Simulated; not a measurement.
In doubt: masses and optical values from hybrid runs of this build are listed as unsure, which bears on the screening that GW takes from such a start; one-shot GW on d or f shells is unsure, so the values of those runs are not to be relied on.

Rows from a G0W0 calculation on Cs2CoAgF6 (Fm-3m) (G0W0 on HSE06, plane waves, PAW; PAW set soft_1; 4×4×4 mesh, 981 empty bands, screening to 180 eV, PAW set soft_1 files), in eV. Spin-orbit coupling is left out.

```
row                        k  band  start       Σx  Σc at the solution      Vxc
  A  (0.000, -0.500, -0.500)    c2  7.971  -23.510              -6.413  -31.256
  B  (0.250, -0.500, -0.250)    c1  7.300  -19.409              -6.009  -26.625
  C  (0.250, -0.500, -0.250)    c2  7.798  -22.808              -6.486  -30.616
  D  (0.000, -0.500, -0.500)    v1  2.537  -39.715               6.418  -33.207
  E  (0.250, -0.500, -0.250)    v1  2.602  -35.226               4.127  -30.309
  F  (0.000, -0.500, -0.500)    c1  7.104  -18.570              -6.020  -25.773
```

Q: Give the quasiparticle energies and the shift of each level.

The quasiparticle equation reads E = start + Σx + Σc(E) − Vxc.

```
row  E (eV)  shift (eV)
  A   9.304      +1.333
  B   8.506      +1.206
  C   9.120      +1.322
  D   2.448      −0.090
  E   1.813      −0.789
  F   8.287      +1.183
```

Limits: not at the basis limit; no spin polarisation; d shell near the gap, gap tends to lie low; d states lean on the start; no spin-orbit coupling.

Measured cost: 3.6 min on 1 × NVIDIA H100 80GB HBM3 (shared by up to 6 runs) with 2 threads of AMD EPYC 7R13 (Zen 3), shared host (G0W0, HSE06, Cs2CoAgF6, 10 atoms, k-mesh 4×4×4, cutoff 420 eV, 981 empty bands, screening cutoff 180 eV, contour deformation).

[Paths, hosts, dates, memory and timing lines, banners, echoed tables and standing remarks are left out of the program output.]

[Logs are printed without paths, hosts, clocks, repeated set-up lines and the standing remarks that a program may print on its own settings, such as how far it seeks lower states.]

[Runs of the session that timed out or met a known fault of the program may be left out.]

[Cells called generated may have been cut or substituted from an entry of the Crystallography Open Database or the Materials Project.]

[Hosts, paths, dates, database ids (printed as entryN), source tags and the programs' standing remarks are cut or masked in the printed files.]
